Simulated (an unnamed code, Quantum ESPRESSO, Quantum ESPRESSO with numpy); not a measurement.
# Quantum ESPRESSO and the unnamed code on the carriers of BAs, part 3 of 4

Wanted: the same band-edge quantities of BAs from two programs at one cell.

Quantum ESPRESSO 7.5 and the unnamed code; DFT LDA, scalar-relativistic, plane waves, GBRV ultrasoft pseudopotentials (the session's first sound run).

So far. Step 2 (Ground state, Quantum ESPRESSO): At this level the gap is 1.08 eV on the k-mesh of the self-consistent run, which can miss the band edges. Step 4 (Effective masses, Quantum ESPRESSO): The refined gap is 1.043 eV, 39 meV under the value on the ground-state mesh, which misses an extremum.

## 6. Deformation potentials, Quantum ESPRESSO

Levels of different cells share no zero. Differences between bands need none; single edges are taken against the potential at the nuclei.

This step gave:

| Property | Result |
| --- | --- |
| modulus for uniform scaling (Voigt) | 148.3 GPa |
| conduction volume potential | 2.081 eV, from the electrostatic potential at the nuclei |
| valence volume potential | 0.977 eV, from the electrostatic potential at the nuclei |
| longitudinal constants | 345.4, 345.4, 391.2 GPa, along x, y and z of the run's Cartesian frame, ions relaxed |
| effective acoustic potentials | 9.12, 3.85 eV, electrons and holes, as the scattering model takes them: the volume part, with a shear part where a uniaxial potential or b and d were obtained; below cubic symmetry the r.m.s. over the strain directions that were run, each counted once |
| bulk modulus | 148.2 GPa |
| volume deformation potential of the gap | 1.104 eV, dE_gap/dlnV |
| pressure coefficient of the gap | -7.1 meV/GPa |

Central differences at +-0.01; hydro per unit volume strain; mean over a degenerate set; potential at the nuclei: smooth potential under a Gaussian of 0.2 Å, mean over atoms; neither reference gives absolute potentials. Deformation, by row:

| strain | band | point | kx (Å⁻¹) | ky (Å⁻¹) | kz (Å⁻¹) | dE/d(strain), from the electrostatic potential at the nuclei (eV) | the same from the deepest semicore band (eV) | lowest branch less the mean (eV) | highest branch less the mean (eV) |
| --- | --- | --- | --- | --- | --- | --- | --- | --- | --- |
| hydro | conduction | M | -0.94 | 0.543 | 0 | 2.081 | - | - | - |
| hydro | conduction | K | -1.254 | 0 | 0 | 5.052 | - | - | - |
| hydro | valence | Γ | 0 | 0 | 0 | 0.977 | - | 0 | 0 |
| xx | conduction | M | -0.94 | 0.543 | 0 | 4.092 | - | - | - |
| xx | conduction | M | 0 | -1.086 | 0 | -13.45 | - | - | - |
| xx | conduction | K | -1.254 | 0 | 0 | 6.693 | - | - | - |
| xx | valence | Γ | 0 | 0 | 0 | 0.011 | - | -4.631 | 4.631 |
| zz | conduction | M | -0.94 | 0.543 | 0 | 9.737 | - | - | - |
| zz | conduction | K | -1.254 | 0 | 0 | 1.809 | - | - | - |
| zz | valence | Γ | 0 | 0 | 0 | 2.857 | - | 0 | 0 |

One per cent more volume, by uniform scaling, moves the gap of 1.04 eV by +11 meV.

## 7. Zone-centre phonons and dielectric response, Quantum ESPRESSO

The response to fields and displacements at Γ gives ε∞, the Born charges and the optical modes.

This step: DFT LDA, scalar-relativistic, plane waves, GBRV ultrasoft pseudopotentials (Quantum ESPRESSO 7.5).

File ph.in:

```
phonons
&INPUTPH
  prefix = 'x'
  outdir = './tmp'
  fildyn = 'g.dyn'
  tr2_ph = 1.0d-16
  epsil  = .true.
/
0.000000000 0.000000000 0.000000000
```

File scf.in:

```
&CONTROL
  calculation = 'scf'
  prefix      = 'x'
  outdir      = './tmp'
  pseudo_dir  = './pseudo'
  tprnfor     = .true.
  tstress     = .true.
/
&SYSTEM
  ibrav       = 0
  nat         = 4
  ntyp        = 2
  ecutwfc     = 40.0
  ecutrho     = 240.0
  occupations = 'fixed'
  nbnd        = 10
/
&ELECTRONS
  conv_thr         = 1.0d-12
  mixing_beta      = 0.7
  electron_maxstep = 100
/
ATOMIC_SPECIES
 B      10.8100  B.upf
 As     74.9216  As.upf
CELL_PARAMETERS angstrom
     3.340624237    0.000000000    0.000000000
    -1.670312119    2.893065454    0.000000000
     0.000000000    0.000000000    5.531452356
ATOMIC_POSITIONS crystal
 B      0.333333333   0.666666667   0.374548371
 B      0.666666667   0.333333333   0.874548371
 As     0.333333333   0.666666667   0.000450629
 As     0.666666667   0.333333333   0.500450629
K_POINTS automatic
 9 9 4 0 0 0
```

Launch:

```sh
> OMP_NUM_THREADS=1 mpirun -n 4 ph.x -nk 4 -in ph.in > ph.out
```

Output:

```text
[banner, memory and clock lines left out]
Program PHONON v.7.5

     ./tmp/x.save/

     IMPORTANT: XC functional enforced from input :
     Exchange-correlation= PZ
                           (   1   1   0   0   0   0   0)
     Any further DFT definition will be discarded
     Please, verify this is what you really want

     G-vector sticks info

     Reading collected, re-writing distributed wavefunctions in ./tmp/

     Number and degeneracy of irreps per q-point
       N         xq(1)         xq(2)         xq(3)   N irreps
       1   0.000000000   0.000000000   0.000000000       8
        1   1   1   1   2   2   2   2

     Calculation of q =    0.0000000   0.0000000   0.0000000

     phonons

     bravais-lattice index     =            0
     lattice parameter (alat)  =       6.3129  a.u.
     unit-cell volume          =     360.7627 (a.u.)^3
     number of atoms/cell      =            4
     number of atomic types    =            2
     kinetic-energy cut-off    =      40.0000  Ry
     charge density cut-off    =     240.0000  Ry
     convergence threshold     =      1.0E-16
     beta                      =       0.7000
     number of iterations used =            4
     Exchange-correlation= PZ
                           (   1   1   0   0   0   0   0)

     celldm(1)=    6.31286  celldm(2)=    0.00000  celldm(3)=    0.00000
     celldm(4)=    0.00000  celldm(5)=    0.00000  celldm(6)=    0.00000

     crystal axes: (cart. coord. in units of alat)
               a(1) = (  1.0000  0.0000  0.0000 )
               a(2) = ( -0.5000  0.8660  0.0000 )
               a(3) = (  0.0000  0.0000  1.6558 )

     reciprocal axes: (cart. coord. in units 2 pi/alat)
               b(1) = (  1.0000  0.5774 -0.0000 )
               b(2) = (  0.0000  1.1547  0.0000 )
               b(3) = (  0.0000 -0.0000  0.6039 )

     Atoms inside the unit cell:

     Cartesian axes

     site n.  atom      mass           positions (alat units)
        1  B      10.8100   tau(    1) = (   -0.00000    0.57735    0.62018  )
        2  B      10.8100   tau(    2) = (    0.50000    0.28868    1.44809  )
        3  As     74.9216   tau(    3) = (   -0.00000    0.57735    0.00075  )
        4  As     74.9216   tau(    4) = (    0.50000    0.28868    0.82865  )

     Computing dynamical matrix for
                    q = (   0.0000000   0.0000000   0.0000000 )

     13 Sym.Ops. (with q -> -q+G )

     G cutoff =  242.2727  (  22647 G-vectors)     FFT grid: ( 32, 32, 54)
     G cutoff =  161.5151  (  12325 G-vectors)  smooth grid: ( 25, 25, 48)
     number of k points=    36
                       cart. coord. in units 2pi/alat
        k(    1) = (   0.0000000   0.0000000   0.0000000), wk =   0.0061728
        k(    2) = (   0.0000000   0.0000000   0.1509831), wk =   0.0123457
        k(    3) = (   0.0000000   0.0000000  -0.3019663), wk =   0.0061728
        k(    4) = (   0.0000000   0.1283001   0.0000000), wk =   0.0370370
        k(    5) = (   0.0000000   0.1283001   0.1509831), wk =   0.0740741
        k(    6) = (   0.0000000   0.1283001  -0.3019663), wk =   0.0370370
        k(    7) = (   0.0000000   0.2566001   0.0000000), wk =   0.0370370
        k(    8) = (   0.0000000   0.2566001   0.1509831), wk =   0.0740741
        k(    9) = (   0.0000000   0.2566001  -0.3019663), wk =   0.0370370
        k(   10) = (   0.0000000   0.3849002   0.0000000), wk =   0.0370370
        k(   11) = (   0.0000000   0.3849002   0.1509831), wk =   0.0740741
        k(   12) = (   0.0000000   0.3849002  -0.3019663), wk =   0.0370370
        k(   13) = (   0.0000000   0.5132002   0.0000000), wk =   0.0370370
        k(   14) = (   0.0000000   0.5132002   0.1509831), wk =   0.0740741
        k(   15) = (   0.0000000   0.5132002  -0.3019663), wk =   0.0370370
        k(   16) = (   0.1111111   0.1924501   0.0000000), wk =   0.0370370
[...]
k(   29) = (   0.2222222   0.3849002   0.1509831), wk =   0.0740741
        k(   30) = (   0.2222222   0.3849002  -0.3019663), wk =   0.0370370
        k(   31) = (   0.2222222   0.5132002   0.0000000), wk =   0.0740741
        k(   32) = (   0.2222222   0.5132002   0.1509831), wk =   0.1481481
        k(   33) = (   0.2222222   0.5132002  -0.3019663), wk =   0.0740741
        k(   34) = (   0.3333333   0.5773503   0.0000000), wk =   0.0123457
        k(   35) = (   0.3333333   0.5773503   0.1509831), wk =   0.0246914
        k(   36) = (   0.3333333   0.5773503  -0.3019663), wk =   0.0123457

     PseudoPot. # 1 for B  read from file:
     ./pseudo/B.upf
     Pseudo is Ultrasoft + core correction, Zval =  3.0
     Using radial grid of  781 points,  4 beta functions with:
                l(1) =   0
                l(2) =   0
                l(3) =   1
                l(4) =   1
     Q(r) pseudized with  8 coefficients,  rinner =    1.100   1.100   1.100

     PseudoPot. # 2 for As read from file:
     ./pseudo/As.upf
     Pseudo is Ultrasoft + core correction, Zval =  5.0
     Using radial grid of  875 points,  6 beta functions with:
                l(1) =   0
                l(2) =   0
                l(3) =   1
                l(4) =   1
                l(5) =   2
                l(6) =   2
     Q(r) pseudized with  8 coefficients,  rinner =    1.300   1.300   1.300
                                                       1.300   1.300

     Mode symmetry, C_6v (6mm)  point group:

     Electric field:
     Dielectric constant
     Born effective charges as d Force / d E

     Atomic displacements:
     There are    8 irreducible representations

     Representation     1      1 modes -  To be done

     Representation     2      1 modes -  To be done

     Representation     3      1 modes -  To be done

     Representation     4      1 modes -  To be done

     Representation     5      2 modes -  To be done

     Representation     6      2 modes -  To be done

     Representation     7      2 modes -  To be done

     Representation     8      2 modes -  To be done

     Alpha used in Ewald sum =   2.4000

     Electric Fields Calculation

      thresh= 1.000E-02 alpha_mix =  0.700 |ddv_scf|^2 =  1.563E-07

      thresh= 3.953E-05 alpha_mix =  0.700 |ddv_scf|^2 =  2.625E-09

      thresh= 5.124E-06 alpha_mix =  0.700 |ddv_scf|^2 =  2.771E-10

      thresh= 1.665E-06 alpha_mix =  0.700 |ddv_scf|^2 =  4.955E-11

      thresh= 7.039E-07 alpha_mix =  0.700 |ddv_scf|^2 =  9.745E-14

      thresh= 3.122E-08 alpha_mix =  0.700 |ddv_scf|^2 =  2.497E-15

      thresh= 4.997E-09 alpha_mix =  0.700 |ddv_scf|^2 =  1.237E-17

     End of electric fields calculation

          Dielectric constant in cartesian axis

          (       9.529168589       0.000000001       0.000000000 )
[...]
atom    4  As    Mean Z*:        0.54506
      Ex  (        0.53097       -0.00000       -0.00000 )
      Ey  (       -0.00000        0.53097        0.00000 )
      Ez  (       -0.00000       -0.00000        0.57326 )

          Effective charges Sum: Mean:       -0.03465
             -0.07557       -0.00000       -0.00000
             -0.00000       -0.07557       -0.00000
             -0.00000        0.00000        0.04717

          Effective charges (d Force / dE) in cartesian axis with asr applied:
           atom    1  B     Mean Z*:       -0.55373
      E*x (       -0.54986        0.00000        0.00000 )
      E*y (        0.00000       -0.54986        0.00000 )
      E*z (       -0.00000       -0.00000       -0.56147 )
           atom    2  B     Mean Z*:       -0.55373
      E*x (       -0.54986        0.00000        0.00000 )
      E*y (        0.00000       -0.54986        0.00000 )
      E*z (        0.00000        0.00000       -0.56147 )
           atom    3  As    Mean Z*:        0.55373
      E*x (        0.54986       -0.00000       -0.00000 )
      E*y (       -0.00000        0.54986       -0.00000 )
      E*z (        0.00000        0.00000        0.56147 )
           atom    4  As    Mean Z*:        0.55373
      E*x (        0.54986       -0.00000       -0.00000 )
      E*y (       -0.00000        0.54986        0.00000 )
      E*z (       -0.00000       -0.00000        0.56147 )

     Representation #   1 mode #   1

     Self-consistent Calculation

      thresh= 1.000E-02 alpha_mix =  0.700 |ddv_scf|^2 =  2.647E-07

      thresh= 5.145E-05 alpha_mix =  0.700 |ddv_scf|^2 =  1.852E-08

      thresh= 1.361E-05 alpha_mix =  0.700 |ddv_scf|^2 =  6.807E-10

      thresh= 2.609E-06 alpha_mix =  0.700 |ddv_scf|^2 =  2.462E-11

      thresh= 4.962E-07 alpha_mix =  0.700 |ddv_scf|^2 =  3.085E-13

      thresh= 5.554E-08 alpha_mix =  0.700 |ddv_scf|^2 =  1.691E-15

      thresh= 4.113E-09 alpha_mix =  0.700 |ddv_scf|^2 =  5.774E-17

     End of self-consistent calculation

     Convergence has been achieved

     Representation #   2 mode #   2

     Self-consistent Calculation

      thresh= 1.000E-02 alpha_mix =  0.700 |ddv_scf|^2 =  1.488E-07

      thresh= 3.858E-05 alpha_mix =  0.700 |ddv_scf|^2 =  2.670E-09

[...]
End of self-consistent calculation

     Convergence has been achieved

     Representation #   3 mode #   3

     Self-consistent Calculation

[...]
End of self-consistent calculation

     Convergence has been achieved

     Representation #   4 mode #   4

     Self-consistent Calculation

[...]
End of self-consistent calculation

     Convergence has been achieved

     Representation #   5 modes #   5   6

     Self-consistent Calculation

[...]
End of self-consistent calculation

     Convergence has been achieved

     Representation #   6 modes #   7   8

     Self-consistent Calculation

[...]
End of self-consistent calculation

     Convergence has been achieved

     Representation #   7 modes #   9  10

     Self-consistent Calculation

[...]
thresh= 4.658E-09 alpha_mix =  0.700 |ddv_scf|^2 =  2.247E-17

     End of self-consistent calculation

     Convergence has been achieved

     Representation #   8 modes #  11  12

     Self-consistent Calculation

      thresh= 1.000E-02 alpha_mix =  0.700 |ddv_scf|^2 =  7.599E-08

      thresh= 2.757E-05 alpha_mix =  0.700 |ddv_scf|^2 =  4.566E-09

      thresh= 6.757E-06 alpha_mix =  0.700 |ddv_scf|^2 =  6.400E-11

      thresh= 8.000E-07 alpha_mix =  0.700 |ddv_scf|^2 =  6.385E-13

      thresh= 7.991E-08 alpha_mix =  0.700 |ddv_scf|^2 =  1.198E-14

      thresh= 1.094E-08 alpha_mix =  0.700 |ddv_scf|^2 =  1.436E-16

      thresh= 1.198E-09 alpha_mix =  0.700 |ddv_scf|^2 =  1.530E-18

     End of self-consistent calculation

     Convergence has been achieved

     Number of q in the star =    1
     List of q in the star:
          1   0.000000000   0.000000000   0.000000000

          Dielectric constant in cartesian axis

          (       9.529168589       0.000000001       0.000000000 )
          (       0.000000001       9.529168588       0.000000000 )
          (      -0.000000000       0.000000000       9.827102888 )

          Effective charges (d Force / dE) in cartesian axis without acoustic sum rule applied (asr)

           atom    1  B     Mean Z*:       -0.56239
      Ex  (       -0.56875       -0.00000        0.00000 )
      Ey  (       -0.00000       -0.56875        0.00000 )
      Ez  (       -0.00000       -0.00000       -0.54968 )
           atom    2  B     Mean Z*:       -0.56239
      Ex  (       -0.56875       -0.00000        0.00000 )
      Ey  (       -0.00000       -0.56875        0.00000 )
      Ez  (        0.00000       -0.00000       -0.54968 )
           atom    3  As    Mean Z*:        0.54506
      Ex  (        0.53097       -0.00000       -0.00000 )
      Ey  (       -0.00000        0.53097       -0.00000 )
      Ez  (        0.00000        0.00000        0.57326 )
           atom    4  As    Mean Z*:        0.54506
      Ex  (        0.53097       -0.00000       -0.00000 )
      Ey  (       -0.00000        0.53097        0.00000 )
      Ez  (       -0.00000       -0.00000        0.57326 )

          Effective charges Sum: Mean:       -0.03465
             -0.07557       -0.00000       -0.00000
             -0.00000       -0.07557       -0.00000
             -0.00000        0.00000        0.04717

          Effective charges (d Force / dE) in cartesian axis with asr applied:
           atom    1  B     Mean Z*:       -0.55373
      E*x (       -0.54986        0.00000        0.00000 )
      E*y (        0.00000       -0.54986        0.00000 )
      E*z (       -0.00000       -0.00000       -0.56147 )
           atom    2  B     Mean Z*:       -0.55373
      E*x (       -0.54986        0.00000        0.00000 )
      E*y (        0.00000       -0.54986        0.00000 )
      E*z (        0.00000        0.00000       -0.56147 )
           atom    3  As    Mean Z*:        0.55373
      E*x (        0.54986       -0.00000       -0.00000 )
      E*y (       -0.00000        0.54986       -0.00000 )
      E*z (        0.00000        0.00000        0.56147 )
           atom    4  As    Mean Z*:        0.55373
      E*x (        0.54986       -0.00000       -0.00000 )
      E*y (       -0.00000        0.54986        0.00000 )
      E*z (       -0.00000       -0.00000        0.56147 )

     Diagonalizing the dynamical matrix

     q = (    0.000000000   0.000000000   0.000000000 )

 **************************************************************************
     freq (    1) =      -0.243271 [THz] =      -8.114650 [cm-1]
     freq (    2) =      -0.172965 [THz] =      -5.769497 [cm-1]
     freq (    3) =      -0.172965 [THz] =      -5.769497 [cm-1]
     freq (    4) =       3.965499 [THz] =     132.274819 [cm-1]
     freq (    5) =       3.965499 [THz] =     132.274819 [cm-1]
     freq (    6) =       9.424908 [THz] =     314.381095 [cm-1]
     freq (    7) =      20.208365 [THz] =     674.078502 [cm-1]
     freq (    8) =      20.208365 [THz] =     674.078503 [cm-1]
     freq (    9) =      20.823220 [THz] =     694.587847 [cm-1]
     freq (   10) =      21.004175 [THz] =     700.623873 [cm-1]
     freq (   11) =      21.004175 [THz] =     700.623873 [cm-1]
     freq (   12) =      21.378592 [THz] =     713.113068 [cm-1]
 **************************************************************************

     Mode symmetry, C_6v (6mm)  point group:

     freq (   1-   1) =         -8.1  [cm-1]   --> A_1             I+R
     freq (   2-   3) =         -5.8  [cm-1]   --> E_1             I+R
     freq (   4-   5) =        132.3  [cm-1]   --> E_2             R
     freq (   6-   6) =        314.4  [cm-1]   --> B_1
     freq (   7-   8) =        674.1  [cm-1]   --> E_2             R
     freq (   9-   9) =        694.6  [cm-1]   --> A_1             I+R
     freq (  10-  11) =        700.6  [cm-1]   --> E_1             I+R
     freq (  12-  12) =        713.1  [cm-1]   --> B_1
```

ε∞:

```
9.53 0.00 0.00
0.00 9.53 0.00
0.00 0.00 9.83
```

Born charge (rows field, columns displacement), before the sum rule (e), principal values of the symmetric part by kind of site:

| atom | atoms with these values | low | middle | high | mean |
| --- | --- | --- | --- | --- | --- |
| B1 | 2 | -0.5688 | -0.5688 | -0.5497 | -0.5624 |
| As3 | 2 | 0.5310 | 0.5310 | 0.5733 | 0.5451 |

In full for As3:

```
0.5310 0.0000 0.0000
0.0000 0.5310 0.0000
0.0000 0.0000 0.5733
```

Normalised displacements of the dynamical-matrix file; no sum rule. Modes at Γ, with each element's share of the kinetic energy (negative means imaginary):

| mode | frequency (cm⁻¹) | symmetry | B % | As % |
| --- | --- | --- | --- | --- |
| 1 | -8.1 | A_1 I+R | 13 | 87 |
| 2 | -5.8 | E_1 I+R | 13 | 87 |
| 3 | -5.8 | E_1 I+R | 13 | 87 |
| 4 | 132.3 | E_2 R | 11 | 89 |
| 5 | 132.3 | E_2 R | 11 | 89 |
| 6 | 314.4 | B_1 | 0 | 100 |
| 7 | 674.1 | E_2 R | 89 | 11 |
| 8 | 674.1 | E_2 R | 89 | 11 |
| 9 | 694.6 | A_1 I+R | 87 | 13 |
| 10 | 700.6 | E_1 I+R | 87 | 13 |
| 11 | 700.6 | E_1 I+R | 87 | 13 |
| 12 | 713.1 | B_1 | 100 | 0 |

Displacements in mode 4 (132.3 cm⁻¹), the largest set to 1:
```
B1   0.55 -0.91  0.00
B2  -0.55  0.91  0.00
As3 -0.61  1.00  0.00
As4  0.61 -1.00  0.00
```

Displacements in mode 12 (713.1 cm⁻¹), the largest set to 1:
```
B1   0.00  0.00 -1.00
B2   0.00  0.00  1.00
As3  0.00  0.00  0.00
As4  0.00  0.00  0.00
```

The three lowest modes stand at up to 8 cm⁻¹ in size, where pure translations would give zero. The sum of the Born charges reaches 0.08 e in its largest component instead of zero, a small numerical miss.

(Continued in part 4 of 4.)

[Launcher and loader lines and one remark on files are left out of these logs.]

[Logs are printed without paths, hosts, clocks, repeated set-up lines and the standing remarks that a program may print on its own settings, such as how far it seeks lower states.]

[Hosts, paths, dates, database ids (printed as entryN), source tags and the programs' standing remarks are cut or masked in the printed files.]
